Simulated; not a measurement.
**V_Li-P_O in Li5SbO5 (C2/m): charge-transition levels and formation energies**

Wanted: the transition levels of a complex in Li5SbO5 (C2/m), from a cell of 44 host atoms with 1 site emptied and P put on another atom's site.

Main program and level: unnamed code; place-levels on PBEsol runs: charge-transition levels and formation energies with image-charge correction and potential alignment at the atomic sites.

## (1) Starting point

The cell holds 43 atoms: 19 Li, 4 Sb, 1 P and 19 O. Cell: a = 7.062 Å, b = 9.527 Å, c = 10.478 Å, α = 41.0°, β = 91.5°, γ = 76.7°. It derives from Li5SbO5 (space group C2/m). Nearest the centre at fractional (0.263, 0.479, 0.237): P24 at 0.96 Å, Li4 at 2.10 Å, Li9 at 2.17 Å, Li10 at 2.17 Å, Li12 at 2.19 Å, O36 at 2.33 Å, O34 at 2.44 Å, O33 at 2.44 Å.

The host's dielectric constants go in as inputs: (3.28, 3.42, 3.24) for the electrons alone, principal values (10.17, 11.71, 14.19) with the ions, computed on the host (DFPT, PBEsol).

The cell's shortest repeat is 7.1 Å.

## (2) What was run first

Levels follow from differences of total energies between charge states, each relaxed by itself.

Each atom starts 0.05 Å or so off its site in a random direction: a symmetric start keeps its symmetry, and would miss off-centre moves and Jahn–Teller distortions. Forces are taken at the zone centre alone. The cell holds 3 electrons more than the neutral one, with a uniform background that keeps it neutral on the whole. The electron count is odd, so at least one spin is unpaired; this run locks the moment at 1 μB.

One state's input; the others differ in charge, spin, start and seed, and in occupations where the table says so.

Contents of qm3_M1.relax/input.yaml:

```yaml
crystal:
  lattice:
    - [-1.88092546, 4.0285763, 5.48682516]
    - [7.79159552, 0.0, 5.48255518]
    - [9.67252099, 4.0285763, -0.00426998]
  atoms:
    - { symbol: Li, position: [0.18438463, 0.47270796, 0.31561537] }
    - { symbol: Li, position: [0.18438463, 0.47270796, 0.81561537] }
    - { symbol: Li, position: [0.68438463, 0.97270796, 0.31561537] }
[... 1 atom line left out ...]
    - { symbol: Li, position: [0.25, 0.25, 0.25] }
[... 4 atom lines left out ...]
    - { symbol: Li, position: [0.08574006, 0.77428776, 0.91425994] }
    - { symbol: Li, position: [0.58574006, 0.27428776, 0.41425994] }
[... 1 atom line left out ...]
    - { symbol: Li, position: [0.41425994, 0.72571224, 0.08574006] }
[... 4 atom lines left out ...]
    - { symbol: Li, position: [0.31561537, 0.02729204, 0.68438463] }
    - { symbol: Li, position: [0.81561537, 0.52729204, 0.18438463] }
[... 1 atom line left out ...]
    - { symbol: Sb, position: [0.0, 0.0, 0.0] }
[... 1 atom line left out ...]
    - { symbol: Sb, position: [0.5, 0.5, 0.0] }
    - { symbol: Sb, position: [0.5, 0.5, 0.5] }
    - { symbol: O, position: [0.34036769, 0.48539448, 0.15963231] }
[... 3 atom lines left out ...]
    - { symbol: O, position: [0.25, 0.75, 0.25] }
    - { symbol: O, position: [0.25, 0.75, 0.75] }
    - { symbol: O, position: [0.75, 0.25, 0.25] }
[... 1 atom line left out ...]
    - { symbol: O, position: [0.41968604, 0.26177547, 0.08031396] }
    - { symbol: O, position: [0.41968604, 0.26177547, 0.58031396] }
    - { symbol: O, position: [0.91968604, 0.76177547, 0.08031396] }
[... 1 atom line left out ...]
    - { symbol: O, position: [0.08031396, 0.23822453, 0.41968604] }
[... 2 atom lines left out ...]
    - { symbol: O, position: [0.58031396, 0.73822453, 0.91968604] }
[... 1 atom line left out ...]
    - { symbol: O, position: [0.15963231, 0.01460552, 0.84036769] }
    - { symbol: O, position: [0.65963231, 0.51460552, 0.34036769] }
    - { symbol: O, position: [0.65963231, 0.51460552, 0.84036769] }
  supercell: [1, 1, 1]
  defects: [{ vacancy: 0 }, { substitution: { at: 24, symbol: P } }]
total_charge: -3
basis:
  ecutwfc: 420
  xc_grid: 2
hamiltonian:
  xc: pbesol
kpoints:
  mp_grid: { grid: [1, 1, 1] }
magnetization:
  spin_polarized: true
  initial_magnetization: 1
  spin_locking: { lock_magnetization: hard }
scf:
  occupations: { method: fixed }
  max_iter: 100
output:
  forces: true
  charged_corrections:
    epsilon: [3.28, 3.42, 3.24]
    static_epsilon: [[14.06, 0.0, 0.71], [0.0, 11.71, 0.0], [0.71, 0.0, 10.3]]
    defect_position: [0.26258, 0.478611, 0.23742]
relax:
  f_tol: 0.02
  max_steps: 80
  random_displacement: { amplitude: 0.05, seed: 5931 }
checkpoint:
  write: "../qm3_M1.relax.run"
  compress: false
  write_wavefunctions: true
  write_every: 100000
```

Command:

```console
dft run input.yaml --threads 2 --pin off --max-ram 3768MiB --backend cpu --events-out ev --progress --plain --runs-dir out
```

The relaxed structure is kept and the sampling changed to a 2×2×2 shifted mesh.

The run of this state that the levels use, under PBEsol:

Contents of qm3_M1.point/input.yaml:

```yaml
crystal:
  checkpoint: "../qm3_M1.relax.run"
  host: checkpoint
total_charge: -3
basis:
  ecutwfc: 420
  xc_grid: 2
hamiltonian:
  xc: pbesol
kpoints:
  mp_grid: { grid: [2, 2, 2], shift: [0.5, 0.5, 0.5] }
magnetization:
  spin_polarized: true
  initial_magnetization: 1
  spin_locking: { lock_magnetization: hard }
scf:
  occupations: { method: fermi_dirac, width: 0.01 }
  max_iter: 100
output:
  forces: true
  eigenvalues: true
  charged_corrections:
    epsilon: [3.28, 3.42, 3.24]
    static_epsilon: [[14.06, 0.0, 0.71], [0.0, 11.71, 0.0], [0.71, 0.0, 10.3]]
    defect_position: [0.26258, 0.478611, 0.23742]
  eigenstates: { localisation: true }
  populations: true
  efg: {}
checkpoint:
  read: "../qm3_M1.relax.run"
  write: "../qm3_M1.point.run"
  compress: false
  write_wavefunctions: false
  write_every: 100000
```

Relaxations under PBEsol at the zone centre alone; times on 2 threads of Arm Neoverse V1, shared host:

```tsv
charge	moment (μB)	occupations	outcome	steps	largest displacement against the far atoms (Å)	time
−3	1	fixed	converged	11	0.67	75 s
−2	0	fixed	converged	12	0.67	39 s
−2	2	fixed	converged	10	0.71	77 s
−1	1	fixed	converged	13	0.59	96 s
0	0	fixed	not converged	-	-	20 s
0	0	fermi-dirac	converged	19	1.29	78 s
0	2	fixed	converged	13	0.74	100 s
+1	1	fixed	converged	32	1.72	4.8 min
```

Single points under PBEsol at a 2×2×2 shifted mesh; times on 2 threads of Arm Neoverse V1, shared host:

```tsv
charge	moment (μB)	occupations	outcome	time
−3	1	fermi-dirac	converged	1.8 min
−2	0	fermi-dirac	converged	42 s
−2	2	fermi-dirac	converged	1.8 min
−1	1	fermi-dirac	converged	1.8 min
0	0	fermi-dirac	converged	47 s
0	2	fermi-dirac	converged	1.9 min
+1	1	fermi-dirac	converged	1.8 min
```

Distances (Å) from the ideal centre to the nearest atoms after relaxation with PBEsol:

```tsv
charge	moment (μB)	1.	2.	3.	4.	5.	6.
−3	1	P 0.60	Li 2.28	Li 2.32	Li 2.32	O 2.56	Li 2.69
−2	0	P 0.62	Li 2.26	Li 2.31	Li 2.33	O 2.57	Li 2.70
−2	2	P 0.42	Li 2.34	Li 2.34	Li 2.35	O 2.41	Li 2.64
−1	1	P 0.48	Li 2.35	Li 2.36	Li 2.39	O 2.45	Li 2.62
0	0	P 0.43	O 1.75	Li 2.29	Li 2.30	Li 2.45	O 2.69
0	2	P 0.27	O 2.41	Li 2.41	Li 2.42	Li 2.47	Li 2.54
+1	1	P 0.80	O 2.18	O 2.22	Li 2.33	Li 2.42	Li 2.43
```

## (3) place-levels, PBEsol

A charged cell interacts with its images and the background, and its potential has another zero than the host's. place-levels removes the first by a point-charge model, screened by the static dielectric constant since the ions have relaxed around the charge, and the second by comparing potentials at atoms far from the defect.

The host is a run of the defect-free crystal in the same cutoffs, grids and k-points, so that basis and sampling errors cancel in part in the differences. The host is run in a cell of 22 atoms on a matching mesh. Its band edges are searched through the zone by a band path, so the gap is smaller than, or equal to, that on the mesh. Chemical potentials are energies per atom of Li (bcc), O (O2 molecule) and P (black phosphorus), run with the same functional and cutoff.

Contents of levels.point.yaml:

```yaml
host:
  run: host.point.run
states: [qm3_M1.point.run, qm2.point.run, qm2_M2.point.run, qm1_M1.point.run, q0.point.run, q0_M2.point.run, qp1_M1.point.run]
geometry_from:
  qm3_M1.point.run: qm3_M1.relax.run
  qm2.point.run: qm2.relax.run
  qm2_M2.point.run: qm2_M2.relax.run
  qm1_M1.point.run: qm1_M1.relax.run
  q0.point.run: q0.relax_smeared.run
  q0_M2.point.run: q0_M2.relax.run
  qp1_M1.point.run: qp1_M1.relax.run
  host.point.run: host.relax.run
chemical_potentials:
  Li:
    energy: -202.99658
    dataset: "<sha256 of the dataset>"
  O:
    energy: -558.282649
    dataset: "<sha256 of the dataset>"
  P:
    energy: -740.035931
    dataset: <sha256 of the dataset>
```

Command:

```console
dft place-levels levels.point.yaml -- --threads 2 --pin off --max-ram 3768MiB
```

Numbers of over 12 decimals in the logs are rounded to 6 here.

Output:

```text
[... repeated set-up lines and file paths are left out, and long positions are rounded to six places ...]
(+1/0) 2.933 eV above the valence edge, 0.220 eV under the conduction edge; not on the lower envelope
(0/-1) 2.196 eV above the valence edge, 0.957 eV under the conduction edge; not on the lower envelope
(-1/-2) 2.164 eV above the valence edge, 0.989 eV under the conduction edge; not on the lower envelope
(-2/-3) 3.199 eV above the valence edge (+4.391 eV without the band-filling correction), in the conduction band
(+1/-2) 2.431 eV above the valence edge, 0.722 eV under the conduction edge: charges between them are lowest nowhere
formation energy of charge +1: +5.759 eV with the Fermi level at the valence edge
formation energy of charge 0: +8.692 eV with the Fermi level at the valence edge
formation energy of charge -1: +10.888 eV with the Fermi level at the valence edge
formation energy of charge -2: +13.053 eV with the Fermi level at the valence edge
formation energy of charge -3: +16.251 eV with the Fermi level at the valence edge
  edges by pbesol, gap 3.154 eV; the host is sampled to repeats of 14.12 Å
  the defect's cells are sampled to repeats of 14.12 Å, like sampling
  charge +1: -40920.4595 eV with its correction of +0.404 eV, at epsilon [[14.06, 0, 0.71], [0, 11.71, 0], [0.71, 0, 10.3]], aligned at sites: +0.1762 eV, mean over 27 atomic sites at or beyond 3.53 Å from the defect at [0.2626, 0.4786, 0.2374], with [...]
  charge 0: +0.000 eV for its dipole among its images, +1.832 omitted
  charge -1: -40905.3526 eV with its correction of -0.016 eV, at epsilon [[14.06, 0, 0.71], [0, 11.71, 0], [0.71, 0, 10.3]], aligned at sites: +0.2438 eV, mean over 27 atomic sites at or beyond 3.53 Å from the defect at [0.2626, 0.4786, 0.2374], with [...]
  charge -2: -40898.1995 eV with its correction of +0.422 eV, at epsilon [[14.06, 0, 0.71], [0, 11.71, 0], [0.71, 0, 10.3]], aligned at sites: +0.2442 eV, mean over 27 atomic sites at or beyond 3.53 Å from the defect at [0.2626, 0.4786, 0.2374], with [...]
  charge -3: -40888.8202 eV with its correction of +0.960 eV, at epsilon [[14.06, 0, 0.71], [0, 11.71, 0], [0.71, 0, 10.3]], aligned at sites: +0.3627 eV, mean over 27 atomic sites at or beyond 3.53 Å from the defect at [0.2626, 0.4786, 0.2374], with [...]
  states[0] (qm3_M1.point.run): levels filled in part (TS 0.003 eV): its energy is of no whole electron's
  charge 0: states[5] (q0_M2.point.run) stands 0.694 eV higher, with a moment of 2.00 μB against 0.00
  charge -2: states[2] (qm2_M2.point.run) stands 1.915 eV higher, with a moment of 2.00 μB against 0.00
  states[2] (qm2_M2.point.run): levels filled in part (TS 0.005 eV): its energy is of no whole electron's
  of states[6] (qp1_M1.point.run): how wide its charge is, is not read beside other atoms or cores, and a band state would take no correction. [...]
  of states[4] (q0.point.run): the far atoms show a dipole or second moment of the defect's charge, for which the correction takes or leaves out 1.832 eV: further moments aren't read, and the relaxed atoms' own pattern can pass for one, so compare a larger [...]
  of states[3] (qm1_M1.point.run): how wide its charge is, is not read beside other atoms or cores, and a band state would take no correction. [...]
  of states[1] (qm2.point.run): how wide its charge is, is not read beside other atoms or cores, and a band state would take no correction. [...]
  of states[0] (qm3_M1.point.run): how wide its charge is, is not read beside other atoms or cores, and a band state would take no correction. [...]
  of states[5] (q0_M2.point.run): its alignment with the host at atomic sites is doubtful: the mean over the far sites moves by -0.0534 eV from their farther parts to their nearer, more than 0.05 eV. [...]
  of states[2] (qm2_M2.point.run): how wide its charge is, is not read beside other atoms or cores, and a band state would take no correction. [...]
```

It took 0.41 s on 2 threads of Arm Neoverse V1, shared host.

Under PBEsol the gap is 3.15 eV, (+1/0) 2.93, (0/−1) 2.20, (−1/−2) 2.16, (−2/−3) 3.20 (outside the gap) (with band filling) eV; the steps are inverted, so the lowest state changes at (+1/−2) 2.43 eV.

Levels between the charges placed, in eV above the valence top:

```tsv
	gap (eV)	(+1/0)	(0/−1)	(−1/−2)	(−2/−3)
PBEsol	3.15	2.93	2.20	2.16	3.20
```

Corrections by state:

```tsv
charge	moment (μB)	image terms and alignment (eV)	band filling (eV)	ε used	over the lowest of its charge, as the program ranks them, band filling apart (eV)
+1	1.0	0.404	-	principal values (10.17, 11.71, 14.19)	0.000
0	0.0	0.000	-	-	0.000
−1	1.0	-0.016	-	principal values (10.17, 11.71, 14.19)	0.000
−2	0.0	0.422	-	principal values (10.17, 11.71, 14.19)	0.000
−3	1.0	0.960	-1.192	principal values (10.17, 11.71, 14.19)	0.000
0	2.0	0.000	-	-	0.694
−2	2.0	0.221	-	principal values (10.17, 11.71, 14.19)	1.915
```

From the program's caveats on the states, each cut to its opening words:

- charge +1 (1 μB), −1 (1 μB), −2, −3 (1 μB), −2 (2 μB): how wide its charge is, is not read beside other atoms or cores, and a band state would take no correction
- charge +1 (1 μB): its alignment with the host at atomic sites is doubtful: the mean over the far sites moves by +0.1049 eV from their farther parts to their nearer, more than [...]
- charge +1 (1 μB): the host's ions (past the first shell or, of a walk that freed a part, those that it held) aren't shown at rest: they stand up to 0.327 Å off their sites, 1.68 [...]
- charge +1 (1 μB): its sublattices stand up to 0.1650 Å off the host's, which by the two runs' forces adds about +0.05 eV to its energy against the host's, and moves the band [...]
- charge +1 (1 μB): its displacements don't fall off away from the defect: farther atoms stand 0.093 Å off the host's places
- charge 0: the far atoms show a dipole or second moment of the defect's charge, for which the correction takes or leaves out 1.832 eV: further moments aren't read, and [...]
- charge 0: its sublattices stand up to 0.2213 Å off the host's, which by the two runs' forces adds about +0.03 eV to its energy against the host's, and moves the band [...]
- charge 0, −3 (1 μB): its displacements don't fall off away from the defect: farther atoms stand 0.083 Å off the host's places
- charge −1 (1 μB): its displacements don't fall off away from the defect: farther atoms stand 0.078 Å off the host's places
- charge −2: the far atoms show a dipole or second moment of the defect's charge, for which the correction takes or leaves out 0.148 eV: further moments aren't read, and [...]
- charge −2: its displacements don't fall off away from the defect: farther atoms stand 0.092 Å off the host's places
- charge −3 (1 μB): a band-filling correction moves a carrier to the host's band edge, which changes its energy by -1.192 eV
- charge −3 (1 μB): its alignment with the host at atomic sites is doubtful: the mean over the far sites moves by -0.0857 eV from their farther parts to their nearer, more than [...]
- charge −3 (1 μB): the host's ions (past the first shell or, of a walk that freed a part, those that it held) aren't shown at rest: they stand up to 0.312 Å off their sites, 1.17 [...]

Chemical potentials of the elements' reference phases, run alike. Formation energies (elemental references), with the Fermi level at the valence top and at the conduction bottom (gap 3.15 eV):

```tsv
charge	at valence top (eV)	at conduction bottom (eV)	correction included (eV)
+1	5.76	8.91	0.40
0	8.69	8.69	0.00
−1	10.89	7.73	-0.02
−2	13.05	6.75	0.42
−3	16.25	6.79	-0.23
```

Fermi level (eV), lowest formation energy (eV) and a bar from the least value:
```
     0.00       5.76 
     0.29       6.05 ####
     0.57       6.33 #######
     0.86       6.62 ###########
     1.15       6.90 ###############
     1.43       7.19 ###################
     1.72       7.48 #######################
     2.01       7.77 ##########################
     2.29       8.05 ##############################
     2.58       7.89 ############################
     2.87       7.32 ####################
     3.15       6.75 #############
```

(Part 1 of 2 ends here.)

[Logs are printed without paths, hosts, clocks, repeated set-up lines and the standing remarks that a program may print on its own settings, such as how far it seeks lower states.]

[Hosts, paths, dates, database ids (printed as entryN), source tags and the programs' standing remarks are cut or masked in the printed files.]

[Where a table of states has a column of steps, it counts the stored structures, which are thinned; the runs took as many ionic steps or more.]

[A defect's name tells the site on which it was built; relaxed atoms can leave that site.]

[For some hosts the program warned that the k-mesh of the response run may be too coarse for force constants and the static dielectric constant; such warnings are not shown here.]
